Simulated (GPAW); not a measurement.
# Cost against accuracy in the optics of CuI (Marshite)

Aim: to see which settings the spectrum of CuI (Marshite) depends on, and what each costs. The cell comes from an older database entry, whose edges can differ from later determinations, mostly by under a per cent.

Program: GPAW 26.7.0. Level of theory: DFT, PBE, plane-wave PAW (GPAW data sets), scalar-relativistic, RPA, optical limit. Results are calculated unless marked as measured.

The database entry behind the starting cell differs from later determinations by our own check (about 0.15 % long (mineral sample)), so it need not match the best structure at ambient conditions.

### 1. The structure

The structure is cubic, space group F-43m (No. 216). The conventional cell has a = 6.063 Å, b = 6.063 Å, c = 6.063 Å, α = 90.00°, β = 90.00°, γ = 90.00°. Nearest to I lie 4 Cu at 2.63 Å. Cu has 4 I at 2.63 Å nearest. Farther neighbours and most contacts between anions are not listed.

### 2. Ground state

First the ground state: is it a metal or has it a gap?

This step: DFT, PBE, plane-wave PAW (GPAW data sets), scalar-relativistic, ground state (GPAW 26.7.0).

Contents of gs.py:

```python
from ase import Atoms
from ase.dft.bandgap import bandgap
from gpaw import GPAW, PW, FermiDirac

atoms = Atoms(['I', 'Cu'],
              cell=[[0.000000000000, 3.031500000000, 3.031500000000],
                    [3.031500000000, 0.000000000000, 3.031500000000],
                    [3.031500000000, 3.031500000000, 0.000000000000]],
              scaled_positions=[[0.000000000000, 0.000000000000, 0.000000000000],
                                [0.750000000000, 0.750000000000, 0.750000000000]],
              pbc=[True, True, True])
atoms.calc = GPAW(mode=PW(500), xc='PBE', kpts={'size': (6, 6, 6), 'gamma': True},
                  occupations=FermiDirac(0.05), maxiter=150, txt='gs.txt')
print('energy (eV)', atoms.get_potential_energy())
print('Fermi level (eV)', atoms.calc.get_fermi_level())
print('valence electrons', atoms.calc.get_number_of_electrons())
print('gap (eV)', bandgap(atoms.calc, output=None)[0])
print('direct gap (eV)', bandgap(atoms.calc, direct=True, output=None)[0])
atoms.calc.write('gs.gpw')
```

Run with:

```bash
> OMP_NUM_THREADS=1 python gs.py
```

Numbers of over 12 decimals in the logs are rounded to 6 here.

Log:

```text
__  _  _
 | _ |_)|_||  |
 |__||  | ||/\| - 26.7.0

Versions:
  Python: 3.12.14
  ASE:    3.29.0
  Numpy:  2.5.5
  Scipy:  1.18.1
  Libxc:  7.0.0

Input parameters:
  mode=PW(ecut=500.0),
  kpts=MonkhorstPack(size=(6, 6, 6), gamma=True),
  maxiter=150,
  occupations=Occupations(name='fermi-dirac', width=0.05, fixmagmom=False),
  xc=XC(name='PBE')

Diagonalizing LCAO Hamiltonian
Converting LCAO to pw mode

[...]
|          1 |         0.824 |     2.000 |
|          2 |         0.824 |     2.000 |
[...]
|         11 |         9.359 |     0.000 |
|         12 |         9.359 |     0.000 |

Gap: 1.137 eV
Transition (v -> c):
  (s=0, k=0, n=8, [0.00, 0.00, 0.00]) -> (s=0, k=0, n=9, [0.00, 0.00, 0.00])
No difference between direct/indirect transitions

--- standard output ---
energy (eV) -5.441324
Fermi level (eV) 5.073370
valence electrons 18.0
gap (eV) 1.137254
direct gap (eV) 1.137254
[key lines of the parts left out:]
Converged in 9 steps
Free energy:      -5.441324
dipole moment: (-27.537024, -27.537024, -27.537024)  # |e|*Ang
```

It took 7.3 s on 1 thread of Arm Neoverse V1, shared host; peak memory 0.14 GiB.

Numbers from this step:

- energy: -5.441 eV
- Fermi energy: 5.073 eV
- gap on the k-mesh: 1.137 eV
- direct gap on the mesh: 1.137 eV
- electrons: 18

There is a gap, 1.14 eV on this mesh (points off the mesh can give less), so no carriers' term is needed.

### 3. Bands for the response

At the fixed density, many empty bands are solved on the mesh of the response, since the spectrum sums over them.

This step: DFT, PBE, plane-wave PAW (GPAW data sets), scalar-relativistic, bands at fixed density (GPAW 26.7.0).

Contents of nscf.py:

```python
from ase.dft.bandgap import bandgap
from gpaw import GPAW, FermiDirac

calc = GPAW('gs.gpw').fixed_density(kpts={'size': (10, 10, 10), 'gamma': True}, nbands=43, convergence={'bands': 37},
                                    occupations=FermiDirac(0.001), txt='nscf.txt')
print('gap (eV)', bandgap(calc, output=None)[0])
print('direct gap (eV)', bandgap(calc, direct=True, output=None)[0])
print('top band over the Fermi level (eV)', min(calc.get_eigenvalues(kpt=k)[36] for k in range(len(calc.get_ibz_k_points()))) - calc.get_fermi_level())
calc.write('full.gpw', mode='all')
```

Run with:

```bash
> OMP_NUM_THREADS=1 python nscf.py
```

Log:

```text
Diagonalizing LCAO Hamiltonian
Converting LCAO to pw mode
convergence criteria:
- Maximum integral of absolute [eigenst]ate change: 4e-08 eV^2 / valence electron
maximum number of iterations: 150

SCF iterations
|iter     |      energy | eigst |  dens |
|iter:   1||             | +3.58 |       |
|iter:   2||             | +2.09 |       |
|iter:   3||             | +1.15 |       |
[...]
|iter:  16||             | -6.91 |       |
|iter:  17||             | -7.38 |       |
|iter:  18||             | -7.80c|       |
SCF steps: 18
  __  _  _
 | _ |_)|_||  |
 |__||  | ||/\| - 26.7.0

Versions:
  Python: 3.12.14
  ASE:    3.29.0
  Numpy:  2.5.5
  Scipy:  1.18.1
  Libxc:  7.0.0

Input parameters:
  mode=PW(ecut=500.0),
  convergence={'bands': 37},
  gpts=array([24, 24, 24]),
  kpts=MonkhorstPack(size=(10, 10, 10), gamma=True),
  maxiter=150,
  nbands=43,
  occupations=Occupations(name='fermi-dirac', width=0.001, fixmagmom=False),
  parallel={},
  xc=XC(name='PBE')

--- standard output ---
gap (eV) 1.137254
direct gap (eV) 1.137254
top band over the Fermi level (eV) 29.621452
```

Wall time 89 s (1 thread); peak memory 0.21 GiB.

### 4. Dielectric function, RPA

Local fields let the induced charge screen the field inside the cell, which as a rule lowers ε, most along directions where the density is uneven.

This step: DFT, PBE, plane-wave PAW (GPAW data sets), scalar-relativistic, RPA, optical limit (GPAW 26.7.0).

Contents of df.py:

```python
from gpaw.response.df import DielectricFunction

df = DielectricFunction('full.gpw', frequencies={'type': 'nonlinear', 'domega0': 0.03, 'omega2': 8},
                        ecut=60,
                        eta=0.2,
                        nbands=37,
                        txt='df.txt')
for direction in ['x']:
    df.get_dielectric_function(xc='RPA', direction=direction, filename=f'df_{direction}.csv')
```

Run with:

```bash
> OMP_NUM_THREADS=1 python df.py
```

Log:

```text
Using integrator: PointIntegrator
NonLinearFrequencyDescriptor(from 0.000 to 49.084 eV, 463 points)
Nonperiodic BCs:  [False False False]
Using integrator: PointIntegrator
NonLinearFrequencyDescriptor(from 0.000 to 49.084 eV, 463 points)
Nonperiodic BCs:  [False False False]

Calculating chi0 body with:
    Ground state adapter containing:
    Number of spins: 1
    Number of kpoints: 1000
    Number of irreducible kpoints: 47
    Number of completely occupied states: 9
    Number of partially occupied states: 9

    Linear response parametrization:
    q_c: [0.0, 0.0, 0.0]
[...]
Calculating chi0 optical extensions with:
    Ground state adapter containing:
    Number of spins: 1
    Number of kpoints: 1000
    Number of irreducible kpoints: 47
    Number of completely occupied states: 9
    Number of partially occupied states: 9

    Linear response parametrization:
    Number of frequency points: 463
    Planewave cutoff: 60.0
    Number of bands: 37
    Number of planewaves: 59
    Broadening (eta): 0.2
Integrating chi0 head and wings.

Symmetries of q_c:
    Direct symmetries (Uq -> q): 24
    Indirect symmetries (TUq -> q): 24
In total 48 allowed symmetries.

47 groups of equivalent kpoints. 95.3% reduction.

Integral kind: spectral function wings
```

The job ended after 11 s (1 thread; peak memory 0.3 GiB).

Read-outs, printed or worked out from the files:

```
electronic dielectric constant ε∞, mean over x, y and z (by symmetry where fewer were run) : 6.073
```

Sum at mesh points, not converged in k; values under the direct gap are tails of Lorentzian lines. Table of Im ε, E ∥ x by photon energy; read off at these points:

photon energy (eV), Im ε, E ∥ x and a bar:
```
     0.00       0.00 
     0.50       0.10 
     1.00       0.49 ##
     1.50       0.79 ###
     2.00       1.28 #####
     2.50       2.12 #########
     3.00       3.29 ##############
     3.34       4.19 ##################
     3.50       3.71 ################
     4.00       4.84 #####################
     4.50       6.11 ##########################
     4.61       6.33 ###########################
     5.00       4.05 #################
     5.50       3.98 #################
     6.00       5.46 #######################
     6.50       5.55 ########################
     7.00       6.74 #############################
     7.27       6.97 ##############################
     7.50       5.77 #########################
     8.00       2.95 #############
     8.50       3.02 #############
     9.00       2.78 ############
     9.50       3.13 #############
    10.00       2.55 ###########
    10.50       2.12 #########
    11.00       1.50 ######
    11.50       1.23 #####
    12.00       1.25 #####
    12.50       1.09 #####
    13.00       1.04 ####
    13.50       0.94 ####
    14.00       0.81 ###
    14.50       0.70 ###
    15.00       0.76 ###
    15.50       0.68 ###
    16.00       0.62 ###
    16.50       0.55 ##
    17.00       0.52 ##
    17.50       0.61 ###
    18.00       0.56 ##
    18.50       0.45 ##
    19.00       0.43 ##
    19.50       0.36 ##
    20.00       0.36 ##
    20.50       0.35 ##
    21.00       0.36 ##
    21.50       0.36 ##
```

### 5. ALDA kernel

ALDA on top of RPA lets exchange and correlation respond too.

This step: DFT, PBE, plane-wave PAW (GPAW data sets), scalar-relativistic, linear-response TDDFT with the ALDA kernel, optical limit (GPAW 26.7.0).

df.py: that of step 4 with these lines changed.

```diff
@@ -8,2 +8,2 @@
 for direction in ['x']:
-    df.get_dielectric_function(xc='RPA', direction=direction, filename=f'df_{direction}.csv')
+    df.get_dielectric_function(xc='ALDA', direction=direction, filename=f'df_{direction}.csv')
```

Run with:

```bash
> OMP_NUM_THREADS=1 python df.py
```

Log:

```text
Using integrator: PointIntegrator
NonLinearFrequencyDescriptor(from 0.000 to 49.084 eV, 463 points)
Nonperiodic BCs:  [False False False]
Using integrator: PointIntegrator
NonLinearFrequencyDescriptor(from 0.000 to 49.084 eV, 463 points)
Nonperiodic BCs:  [False False False]

Calculating chi0 body with:
    Ground state adapter containing:
    Number of spins: 1
    Number of kpoints: 1000
    Number of irreducible kpoints: 47
    Number of completely occupied states: 9
    Number of partially occupied states: 9

    Linear response parametrization:
    q_c: [0.0, 0.0, 0.0]
[...]
Calculating chi0 optical extensions with:
    Ground state adapter containing:
    Number of spins: 1
    Number of kpoints: 1000
    Number of irreducible kpoints: 47
    Number of completely occupied states: 9
    Number of partially occupied states: 9

    Linear response parametrization:
    Number of frequency points: 463
    Planewave cutoff: 60.0
    Number of bands: 37
    Number of planewaves: 59
    Broadening (eta): 0.2
Integrating chi0 head and wings.

Symmetries of q_c:
    Direct symmetries (Uq -> q): 24
    Indirect symmetries (TUq -> q): 24
In total 48 allowed symmetries.

47 groups of equivalent kpoints. 95.3% reduction.

Integral kind: spectral function wings
```

The job ended after 13 s (1 thread; peak memory 0.69 GiB).

This step gave:

```
electronic dielectric constant ε∞, mean over x, y and z (by symmetry where fewer were run) : 6.315
```

The runs together. Table of Im ε by photon energy; read off at these points:

```csv
photon energy (eV),base run,ALDA kernel
0.00,0,0
0.50,0.103,0.107
1.00,0.491,0.508
1.50,0.785,0.821
2.00,1.28,1.35
2.50,2.12,2.25
3.00,3.29,3.48
3.34,4.19,4.40
3.50,3.71,3.83
4.00,4.84,5.09
4.50,6.11,6.24
4.61,6.33,6.43
5.00,4.05,4.16
5.50,3.98,4.39
6.00,5.46,6.28
6.50,5.55,6.28
6.87,6.73,7.62
7.00,6.74,7.34
7.27,6.97,7.12
7.50,5.77,5.40
8.00,2.95,2.91
8.50,3.02,3.12
9.00,2.78,2.91
9.50,3.13,3.25
10.00,2.55,2.50
10.50,2.12,2.06
11.00,1.50,1.44
11.50,1.23,1.22
12.00,1.25,1.27
12.50,1.09,1.07
13.00,1.04,1.03
13.50,0.942,0.935
14.00,0.811,0.812
14.50,0.703,0.713
15.00,0.760,0.777
15.50,0.677,0.670
16.00,0.617,0.603
16.50,0.552,0.548
17.00,0.518,0.519
17.50,0.614,0.623
18.00,0.557,0.522
18.50,0.452,0.432
19.00,0.430,0.416
19.50,0.365,0.358
20.00,0.361,0.359
20.50,0.352,0.358
21.00,0.365,0.365
21.50,0.356,0.342
```

ε∞ goes from 6.07 to 6.31, at about the same cost with the bands' step included (this step alone took 13 s, against 11 s).

### 6. Results

| Item | Value |
| --- | --- |
| electronic dielectric constant ε∞, mean over x, y and z (by symmetry where fewer were run) (RPA) | 6.07 |

In words: ε∞ moves in “ALDA kernel” (+4 %). On the mesh the gap is 1.14 eV and the least direct gap 1.14 eV. In the base spectrum excitons and phonon-assisted transitions are missing; PBE gaps are as a rule too small, which pulls the onset down and ε∞ up. Spin-orbit coupling is left out although heavy atoms are present. In this version of GPAW the matrix elements of the optical limit are incomplete, which can lower ε − 1 by up to a tenth where first-row anions or d states rule, and shift it by more in d metals. In the base run the sum runs over mesh points 0.18 Å⁻¹ apart with no interpolation, so peaks are partly noise of the mesh; over so small a direct gap single mesh points weigh heavily, so ε∞, n and their changes from run to run can be far off.

[Machine, clock and banner lines and Python warnings are left out of the logs.]

[Logs are printed without paths, hosts, clocks, repeated set-up lines and the standing remarks that a program may print on its own settings, such as how far it seeks lower states.]

[Hosts, paths, dates, database ids (printed as entryN), source tags and the programs' standing remarks are cut or masked in the printed files.]
